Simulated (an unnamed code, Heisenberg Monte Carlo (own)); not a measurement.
# From J_ij to an ordering temperature, by hand: EuSe

Task: from a short table of exchange couplings for EuSe, derive the molecular field and what follows from it.

Main program and level: unnamed code; PBE with U = 6 eV on Eu f; plane-wave spin-polarised DFT, collinear, PAW, exchange couplings from one run's states; PAW set soft_1.

## 1. The structure

Symmetry: Fm-3m, No. 225, cubic system. The conventional cell has a = 6.191 Å, b = 6.191 Å, c = 6.191 Å, α = 90.00°, β = 90.00°, γ = 90.00°. Nearest to Eu lie 6 Se at 3.10 Å. Nearest to Se lie 6 Eu at 3.10 Å. Farther neighbours and most contacts between anions are not listed.

## 2. The couplings

input.yaml

```yaml
crystal:
  lattice:
    - [0.0, 3.0955, 3.0955]
    - [3.0955, 0.0, 3.0955]
    - [3.0955, 3.0955, 0.0]
  atoms:
    - { symbol: Eu, position: [0.0, 0.0, 0.0], spin: 6.9 }
    - { symbol: Se, position: [0.5, 0.5, 0.5] }
magnetization:
  spin_polarized: true
kpoints:
  mp_grid: { grid: [6, 6, 6] }
  band_path:
    path:
      - [0.0, 0.0, 0.0]
      - [0.5, 0.0, 0.5]
      - [0.625, 0.25, 0.625]
      - [0.375, 0.375, 0.75]
      - [0.0, 0.0, 0.0]
      - [0.5, 0.5, 0.5]
      - [0.5, 0.25, 0.75]
    npoints: 11
hamiltonian:
  xc: pbe
  hubbard:
    sites: [{ species: Eu, l: f, u_eff: 6.0 }]
    projectors: ortho-atomic
  pseudopotentials: { kind: paw, paw: { folder: soft_1 } }
scf:
  occupations: { method: fermi_dirac, width: 0.05 }
  lower_state_search: "off"
output:
  write_bands: true
  eigenstates:
    nscf_kmesh: { grid: [10, 10, 10] }
    top_band: c51
    exchange_couplings: { magnetic: [{ species: Eu }] }
checkpoint:
  read: ground.run
```

Started as:

```
$ dft run input.yaml --threads 4 --pin off --max-ram 8192MiB --backend cpu --events-out ev --progress --plain --runs-dir out
```

Numbers of over 12 decimals in the logs are rounded to 6 here.

Log:

```text
[...]
k-point 0 ↑: bands = [... 13 lower, 7.8456, 7.9960, 7.9960, 7.9960, 9.0868, 9.0868, 9.0868, 10.9473, ... 3 higher]
  k-point 1 ↑: bands = [... 13 lower, 7.8612, 7.9645, 7.9645, 7.9971, 8.4096, 8.6263, 8.6263, 11.5123, ... 3 higher]
  k-point 2 ↑: bands = [... 13 lower, 7.8838, 7.9104, 7.9104, 7.9993, 8.0525, 8.1122, 8.1122, 12.1096, ... 3 higher]
  k-point 15 ↓: bands = [... 13 lower, 11.5611, 14.1129, 14.2160, 15.1479, 15.9827, 16.2788, 17.7950, 18.2537, ... 3 higher]
Occupation matrices written to <dir>
[key lines of the parts left out:]
SCF converged after 2 iterations
Magnetization: 7.0000 μB (20.0000 up, 13.0000 down)
Free energy (F): -14239.831090 eV
Fermi energy:    9.436090 eV
```

Run time: 3 min. Hardware: 4 threads of Arm Neoverse N1, shared host; peak memory 3.1 GiB.

This run about the ferromagnetic state, at constrained moments, gave the couplings below. The convention is E = −Σ J_ij e_i·e_j over ordered pairs of unit vectors, so every pair counts twice and J > 0 favours parallel moments. The Eu atoms that carry the moments see the same couplings, so one of them stands for all; s is +1 for neighbours whose moment is parallel in this state and −1 for opposed ones.

```csv
distance (Å),neighbours z,s,J (meV)
4.38,12,+1,0.314
6.19,6,+1,-0.159
```

Shells beyond 6.19 Å are left out: from this cut on the running sum stays, over the next shells, within 2.5 % of the sum out to 10.7 Å, so closeness to the program's value is partly built in; the exercise shows the formula.

## 3. Mean-field temperature

Replace the neighbours of one spin by their thermal mean, ⟨e_j⟩ = s_j m ẑ. Since each pair enters the energy twice, the spin feels E = −h e_z with h = 2 J₀ m and J₀ = Σ z s J. A classical unit vector in this field has m = L(h/k_BT), and the Langevin function starts as L(x) ≈ x/3. A solution with m ≠ 0 first appears where 2 J₀/(3 k_BT) = 1.

| distance (Å) | z × s × J | term (meV) | running J₀ (meV) | 2 J₀/3k_B (K) |
| --- | --- | --- | --- | --- |
| 4.38 | 12 × (+1) × (0.314) | 3.77 | 3.77 | 29.2 |
| 6.19 | 6 × (+1) × (-0.159) | -0.954 | 2.81 | 21.8 |

With k_B = 0.08617 meV/K: T = 2 × 2.814 / (3 × 0.08617) = 21.8 K. The program, summing all shells, gives 22.1 K.

## 4. Spin waves

A small precession e_i ∝ exp(iq·R_i) about the ferromagnet obeys ħω(q) = (2g/μ)[J(0) − J(q)], without damping, with g = 2, μ = 6.997 the moment in Bohr magnetons that a rotation carries, and J(q) = Σ J cos(q·R). At the point X, q = (0.500, 0.000, 0.500) in fractions of the reciprocal vectors:

| distance (Å) | z | Σ cos(q·R) | (z − Σ cos) × J (meV) |
| --- | --- | --- | --- |
| 4.38 | 12 | -4.00 | 5.02 |
| 6.19 | 6 | 6.00 | 0 |

The sum is 5.02 meV, so ħω = 4 × 5.024 / 6.997 = 2.87 meV. The program's branch has 2.88 meV there.

## 5. Spin-wave stiffness

For small q, 1 − cos(q·R) ≈ (q·R)²/2, and the mean over directions gives q²R²/6. So ħω = D q² with D = (4/μ) Σ z J R²/6 = 3.40 meV Å² from the listed shells; the program's fit gives 3.46 meV Å². The two agree.

## 6. Energies of other orders

The energy of a collinear order is −Σ z s J a spin, with the signs s of that order. Summed by program over every pair out to 10.7 Å, against the free energies of self-consistent runs at a smearing of 0.05 eV (meV a magnetic atom, above «ferro +»; q in fractions of the reciprocal vectors of the smallest cell):

| typed order | from the couplings | self-consistent | largest moment (μB) |
| --- | --- | --- | --- |
| antiferro q=(0,0,1/2) +− | 1.86 | 1.09 | 6.90 |
| antiferro q=(0,1/2,1/2) +− | 5.02 | 4.63 | 6.90 |

## 7. What came out

```
J₀ from the table                               : 2.81 meV
mean-field temperature by hand                  : 21.8 K
mean-field temperature of the program           : 22.1 K
magnon at X, by hand and by the program         : 2.87 and 2.88 meV
spin-wave stiffness, by hand and by the program : 3.40 and 3.46 meV Å²
```

The table gives J₀ = 2.81 meV and a mean-field temperature of 21.8 K, 1.3 % from the program's value. Summed by distance, the neighbours at 4.38 Å support the order most, with 3.77 meV. The negative terms, 1 of 2, work against the order and lower J₀ by 0.954 meV together. The couplings miss the energies of the other orders by up to 70 %; leaving out the last 1 Å of pairs moves the sums by under 0.01 meV. Fluctuations lower the estimate: 13.8 K by Tyablikov, 15.2 K by Monte Carlo (own code), smoothed heat-capacity peak and 16.5 K by its susceptibility peak, against 22.1 K in mean field.

Caveats: This exercise is set only for crystals whose listed pairs give the program's mean-field value within 4 %, so that agreement is no test of the method. Temperatures are for classical spins of fixed length. Couplings of f moments are uncertain: rigid ones can be several times the constrained ones, and both can miss. Leaving out the upper third of the empty bands moves the rigid couplings of this run by 25 % of the largest, so the sums are far from converged. The cell is a database entry; whether it is the phase that this substance takes at low temperature was not checked, so the results belong to this structure alone. The program's own search for lower states was off in the run that this rests on. The 4f shell is half filled, so it carries no orbital moment to first order.

[Logs and program files are shortened in this print: banners, set-up blocks, solver, clock and traceback lines can be left out without a mark of their own.]

[Logs are printed without paths, hosts, clocks, repeated set-up lines and the standing remarks that a program may print on its own settings, such as how far it seeks lower states.]

[Hosts, paths, dates, database ids (printed as entryN), source tags and the programs' standing remarks are cut or masked in the printed files.]

[Where a cell is said to come from a database of computed structures, the database is the Materials Project.]
